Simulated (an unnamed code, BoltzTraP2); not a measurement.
# VCl2O: band edges, effective masses and transport, part 4 of 6

Wanted: the gap, valleys, effective masses and constant-relaxation-time transport of VCl2O.

unnamed code; DFT LDA+U, scalar-relativistic, plane waves, PAW.

So far, gap on the ground-state mesh (eV): step 2 (a first look on a coarse mesh) 1.66; step 3 (rough relaxation) 1.65; step 4 (relaxing the structure) 1.64. The relaxed cell has a, b, c = 3.408, 11.335, 3.638 Å (conventional setting).

### Step 5. Tight relaxation

The runs that follow take small differences, which need a base closer to rest than an ordinary relaxation gives.

The input, input.yaml:

```yaml
crystal:
  lattice:
    - [-1.7040513557, 5.6674591268, 1.8190661957]
    - [1.7040513557, -5.6674591268, 1.8190661957]
    - [1.7040513557, 5.6674591268, -1.8190661957]
  atoms:
    - { symbol: V, position: [0.9344823302, 0.9344823302, 0.0], spin: 0.82 }
    - { symbol: Cl, position: [0.8562204979, 0.4985527437, 0.3576677541] }
    - { symbol: Cl, position: [0.1408849896, 0.4985527437, 0.6423322459] }
    - { symbol: O, position: [0.4837271824, 0.4837271824, 0.0], spin: -0.12 }
kpoints:
  mp_grid: { grid: [12, 12, 12] }
hamiltonian:
  xc: lda
  hubbard: { sites: [{ species: V, l: d, u_eff: 3.25 }] }
scf:
  occupations: { method: gaussian, width: 0.02 }
output:
  forces: true
  stress: true
  eigenvalues: true
  populations: true
  write_density: true
  write_potential: true
  elf: true
  volumetric_format: npy
magnetization:
  spin_polarized: true
relax:
  adjacent_minimum: "off"
  f_tol: 0.001
  max_steps: 60
  cell: { stress_tol: 0.01 }
```

Launch:

```
$ dft run input.yaml --threads 2 --pin off --max-ram 5120MiB --backend cpu --events-out ev --progress --plain --runs-dir out
```

Numbers of over 12 decimals in the logs are rounded to 6 here.

Log:

```text
[...]
Crystal: 4 atoms, lattice volume = 70.272 Å³
Basis set: ecut = 420 eV, 1377 PW (Γ), FFT grids on a1+a2, a2, a2+a3
Bands: 21, of which v1, the nominal top of the filled ones, is band 17 counted from 1 (16 counted from 0)
Symmetry: 4 space group operations
[...]
k-points: 280 of 1728 (time reversal used)
[...]
Starting moments: Σ|m| = 0.94 μB on 2 of 4 sites
[...]
SCF iter   1: F=—  HF=-5505.324806 eV  |F-HF|=—  |Δ(HF+E_count)|=         —  Δρ=6.10e-2 (↑6.10e-2 ↓2.67e-2)  dr2=8.83e0  dr2_m=3.78e-1  M=1.000 μB ∫|m|=1.512 μB  β_m=1.00  ethr=3.10e-3  ⟨swp⟩=6.3  Hψ=54440  notcnv=0
[...]
SCF iter  26: F=-5504.874515 eV  HF=-5504.874515 eV  |F-HF|=1.27e-11  |Δ(HF+E_count)|=   1.36e-8  Δρ=2.55e-6 (↑2.55e-6 ↓1.13e-6)  dr2=2.08e-9  dr2_m=2.10e-9  M=1.000 μB ∫|m|=1.397 μB  ethr=2.97e-10  ⟨swp⟩=5.5  Hψ=65355  notcnv=0
SCF 1 converged in 26 iterations: F = -5504.874515 eV  dr2 = 2.08e-9
[...]
relax step   1: F+E_penalty+E_count = -5504.87451490 eV  Δ(F+E_penalty+E_count) = +0.000e0 eV  max|allowed force component| = 7.069e-4 eV/Å  Δτ_max = 0.0000 Å  P = -0.016 GPa  Ω = 70.272 Å³  (26 SCF iters, dr2 threshold 1.00e-7 eV, accepted)
Crystal: 4 atoms, lattice volume = 70.223 Å³
[...]
SCF iter   6: F=-5504.874598 eV  HF=-5504.874598 eV  |F-HF|=3.00e-10  |Δ(HF+E_count)|=   2.13e-9  Δρ=1.32e-6 (↑1.32e-6 ↓8.22e-7)  dr2=5.24e-10  dr2_m=4.68e-10  M=1.000 μB ∫|m|=1.397 μB  ethr=6.39e-12  ⟨swp⟩=4.3  Hψ=61806  notcnv=0
SCF 2 converged in 6 iterations: F = -5504.874598 eV  dr2 = 5.24e-10
relax step   2: F+E_penalty+E_count = -5504.87459803 eV  Δ(F+E_penalty+E_count) = -8.313e-5 eV  max|allowed force component| = 2.520e-3 eV/Å  Δτ_max = 0.0011 Å  P = -0.002 GPa  Ω = 70.223 Å³  energy of the carried Pulay correction = +7.884e-5 eV  (6 SCF iters, dr2 threshold 2.11e-9 eV, accepted)
Crystal: 4 atoms, lattice volume = 70.217 Å³
[...]
SCF iter   6: F=-5504.874607 eV  HF=-5504.874607 eV  |F-HF|=2.00e-11  |Δ(HF+E_count)|=   1.12e-9  Δρ=4.68e-7 (↑4.68e-7 ↓2.34e-7)  dr2=9.25e-11  dr2_m=6.30e-11  M=1.000 μB ∫|m|=1.397 μB  ethr=1.20e-12  ⟨swp⟩=6.0  Hψ=53844  notcnv=0
SCF 3 converged in 6 iterations: F = -5504.874607 eV  dr2 = 9.25e-11
relax step   3: F+E_penalty+E_count = -5504.87460662 eV  Δ(F+E_penalty+E_count) = -8.589e-6 eV  max|allowed force component| = 2.706e-3 eV/Å  Δτ_max = 0.0000 Å  P = +0.002 GPa  Ω = 70.217 Å³  energy of the carried Pulay correction = +8.652e-5 eV  (6 SCF iters, dr2 threshold 3.97e-10 eV, accepted)
[...]
relax step   4: F+E_penalty+E_count = -5504.87460784 eV  Δ(F+E_penalty+E_count) = -1.221e-6 eV  max|allowed force component| = 1.668e-3 eV/Å  Δτ_max = 0.0000 Å  P = +0.000 GPa  Ω = 70.217 Å³  energy of the carried Pulay correction = +8.761e-5 eV  (5 SCF iters, dr2 threshold 4.58e-10 eV, accepted)
[...]
relax step   5: F+E_penalty+E_count = -5504.87460878 eV  Δ(F+E_penalty+E_count) = -9.363e-7 eV  max|allowed force component| = 1.520e-4 eV/Å  Δτ_max = 0.0001 Å  P = +0.001 GPa  Ω = 70.216 Å³  energy of the carried Pulay correction = +8.838e-5 eV  (6 SCF iters, dr2 threshold 1.74e-10 eV, accepted)
[...]
SCF iter   1: F=—  HF=-5504.874514 eV  |F-HF|=—  |Δ(HF+E_count)|=         —  Δρ=2.98e-6 (↑2.88e-6 ↓2.98e-6)  dr2=4.27e-9  dr2_m=9.99e-11  M=1.000 μB ∫|m|=1.397 μB  β_m=0.30  ethr=1.78e-7  ⟨swp⟩=3.0  Hψ=87509  notcnv=0
eigensolver tolerance schedule: the retry pair's looser diagonalisation over-reported the residual by 13730.64 of it (diagonalisation noise at 3.68 of the residual, at the tolerance the schedule requests for it); recorded, not acted on — ethr = c·dr2/N_el stays at c = 1.0e-1
SCF iter   2: F=—  HF=-5504.874514 eV  |F-HF|=—  |Δ(HF+E_count)|=   1.89e-7  Δρ=1.94e-6 (↑1.82e-6 ↓1.94e-6)  dr2=2.23e-9  dr2_m=3.25e-11  M=1.000 μB ∫|m|=1.397 μB  β_m=0.34  ethr=1.29e-11  ⟨swp⟩=2.9  Hψ=25069  notcnv=0
[...]
SCF iter   7: F=-5504.874514 eV  HF=-5504.874514 eV  |F-HF|=9.09e-13  |Δ(HF+E_count)|=  2.73e-12  Δρ=4.57e-8 (↑4.57e-8 ↓3.14e-8)  dr2=3.11e-13  dr2_m=8.24e-13  M=1.000 μB ∫|m|=1.397 μB  ethr=1.00e-12  ⟨swp⟩=4.1  Hψ=39688  notcnv=0
SCF 6 converged in 7 iterations: F = -5504.874514 eV  dr2 = 3.11e-13
relax step   6: F+E_penalty+E_count = -5504.87451390 eV  Δ(F+E_penalty+E_count) = +9.488e-5 eV  max|allowed force component| = 1.533e-4 eV/Å  Δτ_max = 0.0000 Å  P = -0.001 GPa  Ω = 70.216 Å³  stress off target by 4.44e-3 GPa  SCF on the basis re-selected at this cell (its energy is not comparable with the rows above)  (7 SCF iters)
[...]
SCF converged after 7 iterations
Magnetization: 1.0000 μB (17.0000 up, 16.0000 down)
Absolute magnetization: 1.3967 μB (∫|ρ↑−ρ↓|, with the PAW one-centre terms)
[...]
Per-site moments (μB) at R_I (Å): [(0.742487, 0.676506), (-0.021384, 0.972755), (-0.021384, 0.972755), (-0.110512, 0.676506)]
Free energy (F): -5504.874514 eV
[...]
Internal energy: -5504.874514 eV  (E = F + TS)
E sigma→0 (E₀):  -5504.874514 eV
Fermi energy:    5.283298 eV
[...]
--- Forces (eV/Å), atoms counted from 1 ---
  atom   1  V      0.00000000     0.00000000     0.00015355
  atom   2  Cl     0.00000000     0.00006657    -0.00004777
  atom   3  Cl     0.00000000    -0.00006657    -0.00004777
  atom   4  O      0.00000000     0.00000000    -0.00005719
  max |Σ_I F_I| component: 8.27e-7 eV/Å
--- Stress (GPa, compression-positive) ---
        0.000114       0.000000       0.000000
        0.000000      -0.004443       0.000000
        0.000000       0.000000       0.000071
  P = ⅓ Tr σ = -0.0014 GPa (-0.014 kbar)
--- Band table (eV; the first three rows and the last of 560) ---
  k-point 0 ↑: bands = [... 13 lower, 3.4627, 3.6857, 4.0100, 4.2278, 6.2397, 6.6254, 7.7511, 7.8863]
  k-point 1 ↑: bands = [... 13 lower, 3.1689, 3.8219, 3.9734, 4.1941, 6.2418, 6.6066, 7.7289, 7.9598]
  k-point 2 ↑: bands = [... 13 lower, 3.2457, 3.6934, 3.9844, 4.1482, 6.2974, 6.5486, 7.7232, 8.0666]
  k-point 279 ↓: bands = [... 13 lower, 3.5231, 3.6725, 3.7480, 7.0440, 7.2598, 7.4399, 8.7522, 8.9071]
Occupation matrices written to <dir>
--- Relaxed structure (5 steps of the walk, 5 accepted, 1 SCFs on fresh bases) ---
[...]
cell:  # Å, volume = 70.2158 Å³
    - [-1.704310, 5.662969, 1.818787]
    - [1.704310, -5.662969, 1.818787]
    - [1.704310, 5.662969, -1.818787]
  atoms:
    - { symbol: V, position: [0.934548, 0.934548, 0] }
    - { symbol: Cl, position: [0.856108, 0.498537, 0.357571] }
    - { symbol: Cl, position: [0.140966, 0.498537, 0.642429] }
    - { symbol: O, position: [0.483694, 0.483694, 0] }
--- Löwdin populations: 4 sites ---
  site symbol       q [e]    m [muB]
     0      V     11.8386     1.1997
     1     Cl      7.2553    -0.0302
     2     Cl      7.2553    -0.0302
     3      O      6.5143    -0.1514
  spilling = 0.004135 (of n_electrons = 33.000000)
```

The job ended after 2.9 min (2 threads of Intel Xeon 6975P-C (Granite Rapids), shared host; peak memory 1.4 GiB; 5.6 min of CPU time).

Little changed from the start: no atom moved by 0.005 Å and no cell edge by 0.1 %.

This step gave:

```
site moments                        : 0.7425, -0.02138, -0.02138, -0.1105 μB
pressure                            : -0.001419 GPa
volume per atom                     : 17.55 Å³
gap by spin                         : 1.641, 2.630 eV
gap on the ground-state mesh        : 1.641 eV
direct gap on the ground-state mesh : 1.902 eV
```

Spin density in the ac plane of the cell as run, not the conventional one, at fractional y = 0.484, with atoms of Cl and O within 0.2 Å of it.

Values in e/Å³, 9 rows by 16 columns, each cell a mean:
```
 0.00  0.00  0.00  0.00  0.00  0.00 -0.02 -0.08 -0.13 -0.08 -0.01  0.00  0.00  0.00  0.00  0.00
-0.01  0.00  0.00  0.00  0.00  0.00  0.00  0.00 -0.01 -0.01  0.00  0.02  0.01  0.00  0.00  0.00
-0.01 -0.01  0.01  0.01  0.00  0.00  0.00  0.00  0.00  0.00  0.01  0.02  0.04  0.03  0.01  0.00
-0.01 -0.02 -0.01  0.00  0.00  0.00  0.00  0.00  0.00  0.00  0.00  0.00  0.01  0.02  0.02  0.01
 0.01  0.00 -0.01 -0.01 -0.01  0.00  0.00  0.00  0.00  0.00  0.00 -0.01 -0.01 -0.01  0.00  0.00
 0.00  0.01  0.01  0.01  0.00  0.00  0.00  0.00  0.00  0.00  0.00  0.00  0.00  0.00 -0.02 -0.01
 0.00  0.00  0.01  0.01  0.00  0.00  0.00  0.00  0.00  0.00  0.00  0.00  0.01  0.01  0.00 -0.01
 0.00  0.00  0.00  0.00  0.00 -0.01 -0.03 -0.02 -0.01  0.00  0.00  0.00  0.00  0.00  0.00  0.00
 0.00  0.00  0.00  0.00  0.00 -0.02 -0.09 -0.16 -0.12 -0.03  0.00  0.00  0.00  0.00  0.00  0.00
```
Columns run along a (6.2 Å), rows up along c (6.2 Å). Atoms in or near the plane, at fractional coordinates: Cl at (0.86, 0.36), Cl at (0.14, 0.64), O at (0.48, 0.00).

Valence density in the ac plane of the cell as run, not the conventional one, at fractional y = 0.484, with atoms of Cl and O within 0.2 Å of it. It is the smooth field of the valence electrons, not physical close to the nuclei.

Ten steps, logarithmic in the rise over the least value, from '0' (0.0 e/Å³) to '9' (6.8 e/Å³), each cell a mean:
```
10000147997421111
21000024787531223
54210001456532234
66531000134432345
76653100012232245
66565310012222235
56566420012333223
45667531013455422
23566542013566643
22345432012566664
42223321001466466
53222221000256556
64222221000025667
54223443200002456
43223566520000234
22112579852000012
11101379985200000
```
Columns run along a (6.2 Å), rows up along c (6.2 Å). Atoms in or near the plane, at fractional coordinates: Cl at (0.86, 0.36), Cl at (0.14, 0.64), O at (0.48, 0.00).

ELF in the ac plane of the cell as run, not the conventional one, at fractional y = 0.484, with atoms of Cl and O within 0.2 Å of it. It is the smooth field of the valence electrons, not physical close to the nuclei.

Ten even steps from '0' (0.01) to '9' (0.88), each cell a mean:
```
10000268678610232
64100037889731367
98630003688631389
99983000134321379
98998300001110169
86589720022211138
87469950046763115
58889972048998622
25899984038999863
32479985016997787
62125654103897468
95101111001699668
97201210000279989
98413665200026999
98413898741001479
66312798884100024
12100587588300000
```
Columns run along a (6.2 Å), rows up along c (6.2 Å). Atoms in or near the plane, at fractional coordinates: Cl at (0.86, 0.36), Cl at (0.14, 0.64), O at (0.48, 0.00).

### Step 6. Band mesh and path

A mesh of 12×12×12 points at fixed density shows where the extrema lie and feeds the interpolation.

The input, input.yaml:

```yaml
crystal:
  lattice:
    - [-1.7043102143, 5.6629686708, 1.8187865877]
    - [1.7043102143, -5.6629686708, 1.8187865877]
    - [1.7043102143, 5.6629686708, -1.8187865877]
  atoms:
    - { symbol: V, position: [0.9345475495, 0.9345475495, 0.0], spin: 0.82 }
    - { symbol: Cl, position: [0.8561079855, 0.4985369398, 0.3575710456] }
    - { symbol: Cl, position: [0.1409658942, 0.4985369398, 0.6424289544] }
    - { symbol: O, position: [0.4836935709, 0.4836935709, 0.0], spin: -0.12 }
kpoints:
  mp_grid: { grid: [12, 12, 12] }
  band_path:
    path:
      - [[0.0, 0.0, 0.0], [0.5, -0.5, 0.5], [0.27264378, -0.27264378, 0.72735622]]
      - [[-0.27264378, 0.27264378, 0.27264378], [0.0, 0.0, 0.0], [0.27578785, 0.27578785, -0.27578785]]
      - [[0.72421215, -0.27578785, 0.27578785], [0.5, -0.5, 0.5]]
      - [[0.0, 0.0, 0.0], [0.0, 0.5, 0.0], [0.25, 0.25, 0.25], [0.5, 0.0, 0.0], [0.0, 0.0, 0.0], [0.0, 0.0, 0.5], [0.25, 0.25, 0.25]]
    npoints: 8
hamiltonian:
  xc: lda
  hubbard: { sites: [{ species: V, l: d, u_eff: 3.25 }] }
scf:
  occupations: { method: gaussian, width: 0.01 }
  n_extra_bands: 10
output:
  eigenvalues: true
  populations: true
  boltztrap: { nscf_kmesh: [12, 12, 12] }
magnetization:
  spin_polarized: true
checkpoint:
  read: start.run
  write: ck
  compress: false
  write_wavefunctions: false
  write_every: 100000
```

Log:

```text
Warning: checkpoint.read: basis.fft_grid_basis: the saved state records [[1, 1, 0], [0, 1, 0], [0, 1, 1]]; without it this run's FFT boxes would lie on [[1, 1, 0], [0, 1, 1], [0, 0, 1]]; this run lays them on the saved basis, on which the saved density and orbitals are stored
[...]
Crystal: 4 atoms, lattice volume = 70.216 Å³
Basis set: ecut = 420 eV, 1377 PW (Γ), FFT grids on a1+a2, a2, a2+a3
Bands: 27, of which v1, the nominal top of the filled ones, is band 17 counted from 1 (16 counted from 0)
Symmetry: 4 space group operations
[...]
k-points: 280 of 1728 (time reversal used)
[...]
Stability of the state it starts from, as read at its close in the collinear treatment: not read negative (Ritz values of 1 − χ₀K, real part plus size of imaginary part, from 1.0 to 2.6, by its mixing steps under the symmetry group of the SCF that read it); its run was given moments
[...]
SCF iter   2: F=-5504.874514 eV  HF=-5504.874514 eV  |F-HF|=1.02e-10  |Δ(HF+E_count)|=   1.60e-8  Δρ=2.39e-7 (↑2.20e-7 ↓2.39e-7)  dr2=1.20e-10  dr2_m=6.48e-13  M=1.000 μB ∫|m|=1.397 μB  ethr=1.00e-12  ⟨swp⟩=5.1  Hψ=49626  notcnv=0
SCF 1 converged in 2 iterations: F = -5504.874514 eV  dr2 = 1.20e-10
[...]
NSCF: frozen V_eff on 92 k-points
[...]
SCF converged after 2 iterations
Magnetization: 1.0000 μB (17.0000 up, 16.0000 down)
Absolute magnetization: 1.3967 μB (∫|ρ↑−ρ↓|, with the PAW one-centre terms)
[...]
Per-site moments (μB) at R_I (Å): [(0.742487, 0.676506), (-0.021384, 0.972755), (-0.021384, 0.972755), (-0.110512, 0.676506)]
Free energy (F): -5504.874514 eV
[...]
Internal energy: -5504.874514 eV  (E = F + TS)
E sigma→0 (E₀):  -5504.874514 eV
Fermi energy:    5.283238 eV
[...]
--- Band table (eV; the first three rows and the last of 560) ---
  k-point 0 ↑: bands = [... 13 lower, 3.4627, 3.6857, 4.0100, 4.2278, 6.2397, 6.6254, 7.7511, 7.8863, ... 6 higher]
  k-point 1 ↑: bands = [... 13 lower, 3.1689, 3.8219, 3.9734, 4.1941, 6.2418, 6.6066, 7.7289, 7.9598, ... 6 higher]
  k-point 2 ↑: bands = [... 13 lower, 3.2457, 3.6934, 3.9844, 4.1482, 6.2974, 6.5486, 7.7232, 8.0666, ... 6 higher]
  k-point 279 ↓: bands = [... 13 lower, 3.5231, 3.6725, 3.7480, 7.0440, 7.2598, 7.4399, 8.7522, 8.9071, ... 6 higher]
Occupation matrices written to <dir>
--- Löwdin populations: 4 sites ---
  site symbol       q [e]    m [muB]
     0      V     11.8386     1.1997
     1     Cl      7.2553    -0.0302
     2     Cl      7.2553    -0.0302
     3      O      6.5143    -0.1514
  spilling = 0.004135 (of n_electrons = 33.000000)
```

It took 39 s on 2 threads; peak memory 1.3 GiB.

Electronic bands along the path, in eV, zero at the Fermi level of the run; # counts the bands kept:

| point | up #9 | up #10 | up #11 | up #12 | down #7 | down #8 | down #9 | down #10 |
| --- | --- | --- | --- | --- | --- | --- | --- | --- |
| Γ | -1.27 | -1.05 | 0.96 | 1.34 | -1.51 | -1.25 | -1.17 | 1.79 |
| halfway | -1.71 | -0.99 | 0.93 | 1.35 | -1.87 | -1.63 | -1.24 | 1.78 |
| X | -1.67 | -1.14 | 0.90 | 1.39 | -1.76 | -1.61 | -1.53 | 1.76 |
| halfway | -1.33 | -0.84 | 1.14 | 1.18 | -1.92 | -1.66 | -1.35 | 1.78 |
| F0 | -1.23 | -1.16 | 0.85 | 1.35 | -2.01 | -1.78 | -1.24 | 1.64 |
| jump to Σ0 | -1.23 | -1.16 | 0.85 | 1.35 | -2.01 | -1.78 | -1.24 | 1.64 |
| halfway | -1.61 | -1.10 | 1.11 | 1.16 | -1.93 | -1.69 | -1.46 | 1.89 |
| Γ | -1.27 | -1.05 | 0.96 | 1.34 | -1.51 | -1.25 | -1.17 | 1.79 |
| halfway | -1.52 | -1.34 | 2.06 | 2.09 | -1.77 | -1.75 | -1.36 | 2.19 |
| Λ0 | -1.51 | -1.08 | 2.69 | 2.71 | -2.53 | -1.96 | -1.10 | 2.18 |
| jump to G0 | -1.51 | -1.08 | 2.69 | 2.71 | -2.53 | -1.96 | -1.10 | 2.18 |
| halfway | -1.46 | -0.98 | 1.77 | 1.78 | -2.29 | -1.95 | -1.03 | 2.06 |
| X | -1.67 | -1.14 | 0.90 | 1.39 | -1.76 | -1.61 | -1.53 | 1.76 |
| jump to Γ | -1.27 | -1.05 | 0.96 | 1.34 | -1.51 | -1.25 | -1.17 | 1.79 |
| halfway | -1.56 | -0.94 | 1.85 | 1.93 | -2.09 | -1.58 | -1.41 | 2.53 |
| R | -1.45 | -1.25 | 2.65 | 2.79 | -2.86 | -2.32 | -1.45 | 3.17 |
| halfway | -1.42 | -1.26 | 2.65 | 2.79 | -2.88 | -2.35 | -1.43 | 3.17 |
| W | -1.38 | -1.27 | 2.65 | 2.79 | -2.92 | -2.38 | -1.41 | 3.17 |
| halfway | -1.70 | -0.91 | 2.42 | 2.73 | -2.44 | -1.86 | -1.68 | 2.86 |
| S | -1.66 | -1.23 | 2.68 | 2.74 | -1.94 | -1.80 | -1.41 | 2.20 |
| halfway | -1.49 | -1.32 | 1.92 | 1.95 | -1.78 | -1.57 | -1.44 | 2.17 |
| Γ | -1.27 | -1.05 | 0.96 | 1.34 | -1.51 | -1.25 | -1.17 | 1.79 |
| halfway | -1.52 | -1.05 | 1.13 | 1.16 | -1.86 | -1.68 | -1.40 | 1.86 |
| T | -1.27 | -1.23 | 0.82 | 1.37 | -2.11 | -1.78 | -1.27 | 1.62 |
| halfway | -1.27 | -1.22 | 1.85 | 1.92 | -2.77 | -1.90 | -1.27 | 2.60 |
| W | -1.38 | -1.27 | 2.65 | 2.79 | -2.92 | -2.38 | -1.41 | 3.17 |

No band crosses the Fermi level on this path.

### Step 7. Search between mesh points

An extremum need not lie on a mesh point. Small steps around each candidate give slope and curvature, and a Newton step moves towards the true extremum.

input.yaml, the sections that differ from step 6:

```yaml
kpoints:
  mp_grid: { grid: [12, 12, 12] }
output:
  eigenvalues: true
  populations: true
  eigenstates:
    kpoints:
      - [0.25, -0.25, -0.25]
      - [0.229495781, -0.229495781, -0.229495781]
      - [0.318130055, -0.318130055, -0.181869945]
      - [0.271881461, -0.228118539, -0.271881461]
      - [0.283676552, -0.283676552, -0.187326104]
      - [0.187326104, -0.187326104, -0.283676552]
      - [0.250973858, -0.220028798, -0.250973858]
      - [0.220028798, -0.250973858, -0.220028798]
      [... 49 more points cut here ...]
# crystal, hamiltonian, scf, magnetization, checkpoint: as in step 6
```

Log:

```text
[...]
Crystal: 4 atoms, lattice volume = 70.216 Å³
Basis set: ecut = 420 eV, 1377 PW (Γ), FFT grids on a1+a2, a2, a2+a3
Bands: 27, of which v1, the nominal top of the filled ones, is band 17 counted from 1 (16 counted from 0)
Symmetry: 4 space group operations
[...]
k-points: 280 of 1728 (time reversal used)
[...]
SCF iter   2: F=-5504.874514 eV  HF=-5504.874514 eV  |F-HF|=1.02e-10  |Δ(HF+E_count)|=   1.60e-8  Δρ=2.39e-7 (↑2.20e-7 ↓2.39e-7)  dr2=1.20e-10  dr2_m=6.48e-13  M=1.000 μB ∫|m|=1.397 μB  ethr=1.00e-12  ⟨swp⟩=5.1  Hψ=49626  notcnv=0
SCF 1 converged in 2 iterations: F = -5504.874514 eV  dr2 = 1.20e-10
[...]
SCF converged after 2 iterations
Magnetization: 1.0000 μB (17.0000 up, 16.0000 down)
Absolute magnetization: 1.3967 μB (∫|ρ↑−ρ↓|, with the PAW one-centre terms)
[...]
Per-site moments (μB) at R_I (Å): [(0.742487, 0.676506), (-0.021384, 0.972755), (-0.021384, 0.972755), (-0.110512, 0.676506)]
Free energy (F): -5504.874514 eV
[...]
Internal energy: -5504.874514 eV  (E = F + TS)
E sigma→0 (E₀):  -5504.874514 eV
Fermi energy:    5.283238 eV
[...]
--- Band table (eV; the first three rows and the last of 560) ---
  k-point 0 ↑: bands = [... 13 lower, 3.4627, 3.6857, 4.0100, 4.2278, 6.2397, 6.6254, 7.7511, 7.8863, ... 6 higher]
  k-point 1 ↑: bands = [... 13 lower, 3.1689, 3.8219, 3.9734, 4.1941, 6.2418, 6.6066, 7.7289, 7.9598, ... 6 higher]
  k-point 2 ↑: bands = [... 13 lower, 3.2457, 3.6934, 3.9844, 4.1482, 6.2974, 6.5486, 7.7232, 8.0666, ... 6 higher]
  k-point 279 ↓: bands = [... 13 lower, 3.5231, 3.6725, 3.7480, 7.0440, 7.2598, 7.4399, 8.7522, 8.9071, ... 6 higher]
Occupation matrices written to <dir>
--- Löwdin populations: 4 sites ---
  site symbol       q [e]    m [muB]
     0      V     11.8386     1.1997
     1     Cl      7.2553    -0.0302
     2     Cl      7.2553    -0.0302
     3      O      6.5143    -0.1514
  spilling = 0.004135 (of n_electrons = 33.000000)
```

Run time: 20 s. Hardware: 2 threads; peak memory 1.3 GiB.

The cell carries a net spin moment of 1.00 μB and an absolute one of 1.40 μB.

[end of part 4 of 6]

[Launcher and loader lines and one remark on files are left out of these logs.]

[Logs are printed without paths, hosts, clocks, repeated set-up lines and the standing remarks that a program may print on its own settings, such as how far it seeks lower states.]

[Hosts, paths, dates, database ids (printed as entryN), source tags and the programs' standing remarks are cut or masked in the printed files.]
